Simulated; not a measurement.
**TiO2 (I4_1/amd): O_i (4-fold void), q = −2**

Aim: the structure, spin and electronic states of O_i (4-fold void) in TiO2 (I4_1/amd) with charge −2. The model is a cell of 96 host atoms with 1 O put in.

Method: plane-wave PAW DFT, r2SCAN; relaxation and single points of a defect supercell at fixed charge in a uniform background.

**1. Starting point**

The cell holds 97 atoms: 32 Ti and 65 O. Cell: a = 10.684 Å, b = 10.684 Å, c = 9.593 Å, α = 90.0°, β = 90.0°, γ = 90.0°. It derives from TiO2 (space group I4_1/amd). Nearest the centre at fractional (0.625, 0.375, 0.250): O97 at 0.00 Å, O64 at 1.93 Å, O85 at 1.93 Å, O95 at 1.93 Å, O70 at 1.93 Å, Ti53 at 2.67 Å, Ti56 at 2.67 Å, Ti77 at 2.67 Å. The cell carries charge −2.

The host's dielectric constants go in as inputs: (6.86, 6.86, 6.30) for the electrons alone, (65.68, 65.68, 30.22) with the ions, computed on the host (DFPT, PBEsol, on the r2SCAN cell), and a cell off the functional's own equilibrium shifts the ionic part.

The cell's shortest repeat is 9.6 Å.

Spin is on, and the cell's moment is fixed at 2 μB.

**2. Relaxing the atoms, r2SCAN**

Random displacements of about 0.05 Å break the site symmetry at the start, so that the relaxation can reach a distorted minimum if there is one. Forces are taken at one point at (¼, ¼, ¼). The cell holds 2 electrons more than the neutral one, with a uniform background that keeps it neutral on the whole. The moment is locked at 2 μB to get this spin state; other moments, where tried, are runs of their own.

Contents of qm2_M2.relax/input.yaml:

```yaml
crystal:
  lattice:
    - [3.77722781, 3.77722781, 0.0]
    - [-3.77722781, 3.77722781, 0.0]
    - [0.0, 0.0, 9.59309384]
  atoms:
    - { symbol: Ti, position: [0.0, 0.0, 0.0] }
    - { symbol: Ti, position: [0.0, 0.5, 0.5] }
    - { symbol: Ti, position: [0.5, 0.0, 0.5] }
    - { symbol: Ti, position: [0.5, 0.5, 0.0] }
    - { symbol: Ti, position: [0.25, 0.25, 0.25] }
    - { symbol: Ti, position: [0.25, 0.75, 0.75] }
    - { symbol: Ti, position: [0.75, 0.25, 0.75] }
    - { symbol: Ti, position: [0.75, 0.75, 0.25] }
    - { symbol: O, position: [0.25, 0.25, 0.45716038] }
    - { symbol: O, position: [0.25, 0.75, 0.95716038] }
    - { symbol: O, position: [0.75, 0.25, 0.95716038] }
    - { symbol: O, position: [0.75, 0.75, 0.45716038] }
    - { symbol: O, position: [0.0, 0.0, 0.20716038] }
    - { symbol: O, position: [0.0, 0.5, 0.70716038] }
    - { symbol: O, position: [0.5, 0.0, 0.70716038] }
    - { symbol: O, position: [0.5, 0.5, 0.20716038] }
    - { symbol: O, position: [0.25, 0.25, 0.04283962] }
    - { symbol: O, position: [0.25, 0.75, 0.54283962] }
    - { symbol: O, position: [0.75, 0.25, 0.54283962] }
    - { symbol: O, position: [0.75, 0.75, 0.04283962] }
    - { symbol: O, position: [0.0, 0.0, 0.79283962] }
    - { symbol: O, position: [0.0, 0.5, 0.29283962] }
    - { symbol: O, position: [0.5, 0.0, 0.29283962] }
    - { symbol: O, position: [0.5, 0.5, 0.79283962] }
  supercell: [2, 2, 1]
  defects: [{ interstitial: { symbol: O, position: [0.625, 0.375, 0.25] } }]
total_charge: -2
basis:
  ecutwfc: 500
  xc_grid: 2
hamiltonian:
  xc: r2scan
  pseudopotentials: { kind: paw, paw: { folder: soft_1 } }
kpoints:
  mp_grid: { grid: [1, 1, 1], shift: [0.25, 0.25, 0.25] }
magnetization:
  spin_polarized: true
  initial_magnetization: 2
  spin_locking: { lock_magnetization: hard }
scf:
  occupations: { method: fixed }
  max_iter: 100
output:
  forces: true
  charged_corrections: { epsilon: [6.86, 6.86, 6.3], static_epsilon: [65.68, 65.68, 30.22] }
relax:
  f_tol: 0.02
  max_steps: 80
  random_displacement: { amplitude: 0.05, seed: 9376 }
checkpoint:
  write: "../qm2_M2.relax.run"
  compress: false
  write_wavefunctions: true
  write_every: 100000
```

Started as:

```console
dft run input.yaml --threads 32 --pin off --max-ram 56524MiB --backend cuda --events-out ev --progress --plain --runs-dir out --max-vram 78GiB
```

Output:

```text
[... repeated set-up lines and file paths are left out, and long positions are rounded to six places ...]
Warning: This run holds its total moment fixed (magnetization.spin_locking.lock_magnetization: hard) and mixes its density by anderson or broyden (scf.mixing.algorithm, typed or taken by auto). Slabs  [...]
Engine: dft, aarch64-unknown-linux-gnu
[...]
Pseudopotential: Ti, paw, valence charge 12, recommended cutoff 500 eV (meta_gga), soft_1/Ti.paw
Pseudopotential: O, paw, valence charge 6, recommended cutoff 500 eV (meta_gga), soft_1/O.paw
Functional definition: r2SCAN
[...]
Crystal: 97 atoms, lattice volume = 1094.952 Å³
Basis set: ecut = 500 eV, 27819 PW (Γ), exchange–correlation on 160×160×144 points (8 copies of the dense FFT grid, shifted against one another)
[...]
SCF iter  16: F=-117221.819466 eV  HF=-117221.819466 eV  |F-HF|=8.03e-7  |Δ(HF+E_count)|=   2.21e-5  Δρ=1.68e-5 (↑1.68e-5 ↓1.66e-5)  dr2=8.36e-6  dr2_τ=1.40e-7  dr2_m=1.10e-7  M=2.000 μB ∫|m|=4.079 μB [...]
SCF 1 converged in 16 iterations: F = -117221.819466 eV  dr2 = 8.36e-6
[...]
relax step   1: F+E_penalty+E_count = -117221.81946645 eV  Δ(F+E_penalty+E_count) = +0.000e0 eV  max|allowed force component| = 2.899e0 eV/Å  Δτ_max = 0.0000 Å  (16 SCF iters, dr2 threshold 1.00e-5 eV [...]
[... the SCF cycles and remarks between the steps are left out from here to the last step ...]
relax step   9: F+E_penalty+E_count = -117228.10285139 eV  Δ(F+E_penalty+E_count) = -2.757e-2 eV  max|allowed force component| = 1.205e-1 eV/Å  Δτ_max = 0.0306 Å  (6 SCF iters, dr2 threshold 1.00e-4 e [...]
relax step  10: F+E_penalty+E_count = -117228.10432689 eV  Δ(F+E_penalty+E_count) = -1.476e-3 eV  max|allowed force component| = 3.869e-2 eV/Å  Δτ_max = 0.0111 Å  (7 SCF iters, dr2 threshold 9.07e-7 e [...]
[...]
relax step  11: F+E_penalty+E_count = -117228.10459008 eV  Δ(F+E_penalty+E_count) = -2.632e-4 eV  max|allowed force component| = 8.123e-3 eV/Å  Δτ_max = 0.0029 Å  (8 SCF iters, accepted)
[...]
SCF converged after 2 iterations
[...]
```

The job ended after 18 s (1 × NVIDIA GB200 with 32 threads of Arm Neoverse V2, shared host; peak memory 2.9 GiB; 59 s of CPU time).

Step by step:

```
step  energy less that of the first step (eV)  largest force component (eV/Å)
   1                                   0.0000                          2.8987
   2                                  -2.2927                          1.2329
   3                                  -3.5466                          2.3792
   4                                  -4.7242                          1.9534
   5                                  -5.4982                          1.3678
   6                                  -5.7859                          0.7703
   7                                  -6.1165                          0.6454
   8                                  -6.2558                          0.7259
   9                                  -6.2834                          0.1205
  10                                  -6.2849                          0.0387
  11                                  -6.2851                          0.0081
```

The atoms that moved most (Å, from the sites as typed, ahead of the random displacement, the mean shift of all atoms taken out):

```
atom      dx      dy      dz  length
 O97   0.916   0.001  -0.500   1.043
 O64   0.935   0.001  -0.089   0.939
 O70  -0.040  -0.177   0.040   0.186
 O95  -0.040   0.174   0.041   0.183
 O71   0.001  -0.177   0.040   0.181
 O22   0.001   0.174   0.041   0.178
Ti53  -0.019   0.151  -0.018   0.153
Ti56  -0.019  -0.143  -0.019   0.145
```

The largest force component ends at 0.0081 eV/Å, within the tolerance of 0.02 eV/Å. The energy fell by 6.29 eV, counted from the randomly displaced start.

Neighbours of O97 at the end:

```
atom  distance (Å)
 O64         1.908
Ti53         2.040
Ti56         2.046
Ti52         2.095
 O95         2.464
 O70         2.467
 O58         2.559
 O65         2.587
 O68         2.587
```

**3. Single point on the relaxed structure**

The relaxed structure is kept and the sampling changed to a 2×2×2 shifted mesh. This run also reports how far each state near the gap is spread, and the spin density at the nuclei.

The sampling is now a 2×2×2 shifted mesh.

Contents of qm2_M2.point/input.yaml:

```yaml
crystal:
  checkpoint: "../qm2_M2.relax.run"
  host: checkpoint
total_charge: -2
basis:
  ecutwfc: 500
  xc_grid: 2
hamiltonian:
  xc: r2scan
  pseudopotentials: { kind: paw, paw: { folder: soft_1 } }
kpoints:
  mp_grid: { grid: [2, 2, 2], shift: [0.5, 0.5, 0.5] }
magnetization:
  spin_polarized: true
  initial_magnetization: 2
  spin_locking: { lock_magnetization: hard }
scf:
  occupations: { method: fermi_dirac, width: 0.01 }
  max_iter: 100
output:
  forces: true
  eigenvalues: true
  charged_corrections:
    epsilon: [6.86, 6.86, 6.3]
    static_epsilon: [65.68, 65.68, 30.22]
    defect_position: [0.625, 0.375, 0.25]
  eigenstates: { localisation: true }
  populations: true
  efg: {}
checkpoint:
  read: "../qm2_M2.relax.run"
  write: "../qm2_M2.point.run"
  compress: false
  write_wavefunctions: false
  write_every: 100000
```

Output:

```text
[...]
crystal.checkpoint: the structure is that of <dir>, a `relax` run, at its step 11: its result, under r2scan at a charge of -2 e; 97 atoms read, 0 with a starting moment; crystal.structure_sha256 for t [...]
[...]
Crystal: 97 atoms, lattice volume = 1094.952 Å³
Basis set: ecut = 500 eV, 27819 PW (Γ), exchange–correlation on 160×160×144 points (8 copies of the dense FFT grid, shifted against one another)
Bands: 486, of which v1, the nominal top of the filled ones, is band 388 counted from 1 (387 counted from 0)
[...]
k-points: 4 of 8 (time reversal used)
[...]
SCF iter   1: F=—  HF=-117228.092264 eV  |F-HF|=—  |Δ(HF+E_count)|=         —  Δρ=1.12e-3 (↑1.12e-3 ↓6.87e-5)  dr2=3.57e-2  dr2_τ=3.31e-4  dr2_m=3.25e-3  M=2.000 μB ∫|m|=2.400 μB  β_m=1.20  ethr=4.65e [...]
[...]
SCF 1 converged in 11 iterations: F = -117228.095749 eV  dr2 = 3.85e-8
[...]
SCF converged after 11 iterations
[...]
--- Löwdin populations: 97 sites ---
[...]
spilling = 0.003302 (of n_electrons = 776.000000)
[...]
```

Wall time 13 s (1 × NVIDIA GB200 with 32 threads); peak memory 3.7 GiB.

Under r2SCAN at a 2×2×2 shifted mesh the largest force component on this structure is 0.10 eV/Å.

From eigenstates.tsv, first k-point; energies on the run's zero. The participation number counts the atoms that a state is spread over, of 97; bands count from 0.

```
spin  band  energy (eV)  occupation  participation  largest share on  share
down   381        6.670        1.00           34.6               O57   0.08
down   382        6.726        1.00           33.0               O95   0.07
down   383        6.746        1.00           36.3               O65   0.06
down   384        6.772        1.00           33.2               O22   0.06
down   385        6.835        1.00           39.3               O67   0.04
down   386        6.894        1.00           23.7               O64   0.07
down   387        9.610        0.00            4.7               O64   0.31
down   388        9.962        0.00           46.5              Ti49   0.04
down   389       10.038        0.00           42.9              Ti25   0.04
down   390       10.232        0.00           32.6              Ti29   0.05
down   391       10.325        0.00           26.5               Ti8   0.07
  up   383        6.711        1.00           41.5               O95   0.05
  up   384        6.736        1.00           37.8               O61   0.05
  up   385        6.839        1.00           39.3               O67   0.04
  up   386        6.846        1.00           28.4               O37   0.08
  up   387        7.544        1.00            3.4               O64   0.38
  up   388        9.823        1.00           30.9              Ti49   0.05
  up   389        9.947        0.00           29.2              Ti75   0.06
  up   390       10.137        0.00           41.1              Ti49   0.05
  up   391       10.224        0.00           40.2              Ti25   0.04
  up   392       10.270        0.00           39.5               Ti4   0.06
  up   393       10.302        0.00           25.9              Ti52   0.08
```

Under r2SCAN at the first k-point of a 2×2×2 shifted mesh, the highest filled state is spin up, spread over 31 of 97 atoms, and the lowest empty one, 0.21 eV below it, is spin down, spread over 5 of 97 atoms.

The largest moments in the atoms' spheres: O64 0.45, O97 0.45, Ti78 0.04, Ti7 0.04, Ti6 0.04, Ti79 0.04 μB.

Isotropic hyperfine couplings from the contact spin densities (Fermi contact term with core polarisation, no dipolar part), the largest:

```
atom  isotope  distance from the centre (Å)  contact spin density (e/Å³)  A (MHz)
 O64      17O                          2.86                        0.511    -22.9
 O97      17O                          1.04                        0.510    -22.9
Ti53     47Ti                          2.55                       -0.164      3.1
Ti56     47Ti                          2.55                       -0.163      3.0
Ti52     47Ti                          3.01                       -0.142      2.6
 O13      17O                          5.62                       0.0561     -2.5
 O85      17O                          1.91                       0.0560     -2.5
 O59      17O                          4.75                       0.0343     -1.5
 O58      17O                          2.87                       0.0341     -1.5
 O70      17O                          2.12                       0.0333     -1.5
```

From the caveats of place-levels on the r2SCAN run of this state at a 2×2×2 shifted mesh, each cut to its opening words:

- charge −2 (2 μB): it parts from the run at its places by a charge that spreads by about 2.3 Å along one vector (1.7 Å or more is wide), by its potential at epsilon [6.86, 6.86, [...]
- charge −2 (2 μB): its displacements don't fall off away from the defect: farther atoms stand 0.012 Å off the host's places
- charge −2 (2 μB): its moments are held at its close (magnetization.spin_locking), by a field of 0.135 eV a Bohr magneton, and its energy and levels are of the state that this [...]
- charge −2 (2 μB): flagged: stability check not made

**4. Summary of results**

| Quantity | Value |
| --- | --- |
| charge | −2 |
| total moment | 2.00 μB, locked in the input |
| energy over the lowest state of this charge, uncorrected | 1.01 eV |
| energy gained in the first finished relaxation of this state as set up | 6.29 eV, from the start as set up |
| largest displacement from the places given at the start | 1.04 Å |
| neighbours of O97 | O 1.91, Ti 2.04, Ti 2.05, Ti 2.10, O 2.46, O 2.47 Å |
| correction by place-levels, image charge and alignment (r2SCAN) | -0.25 eV |
| highest filled state at the first k-point | spin up, spread over 31 of 97 atoms |
| lowest empty state at the first k-point | 0.21 eV below it, spin down, spread over 5 of 97 atoms |
| largest moment in an atom's sphere | 0.45 μB on O64; 1 other comes within a tenth of that |
| largest contact hyperfine coupling | -23 MHz (17O, O64) |

What this shows: At charge −2 the cell relaxes by 6.29 eV from its start (a figure that depends in part on that start) in its first finished relaxation; after the last one (r2SCAN) atoms stand up to 1.04 Å from the places given at the start; at the first k-point the highest filled state is spread over 31 of 97 atoms and the lowest empty one lies 0.21 eV below it. place-levels (r2SCAN) holds charge −2 at 0 μB (lowest) and 2 μB (0.93 eV over the lowest), and puts (−1/−2) at 1.92 eV (no change of the lowest state) above the valence top, with a gap of 2.54 eV. Another run of this charge, with another spin or start, lies 1.01 eV lower under r2SCAN at a 2×2×2 shifted mesh, so this is not the ground state. The energy fell by 6.285 eV from the randomly displaced start; against the sites as typed, O97 ends farthest off, by 1.04 Å, once the mean shift is taken out. O97 ends 1.04 Å from where it was put, so the defect's name tells the start alone. What this leaves open: r2SCAN makes the gap too small and tends to spread out bound carriers.

[Logs are printed without paths, hosts, clocks, repeated set-up lines and the standing remarks that a program may print on its own settings, such as how far it seeks lower states.]

[Hosts, paths, dates, database ids (printed as entryN), source tags and the programs' standing remarks are cut or masked in the printed files.]

[A defect's name tells the site on which it was built; relaxed atoms can leave that site.]

[For some hosts the program warned that the k-mesh of the response run may be too coarse for force constants and the static dielectric constant; such warnings are not shown here.]
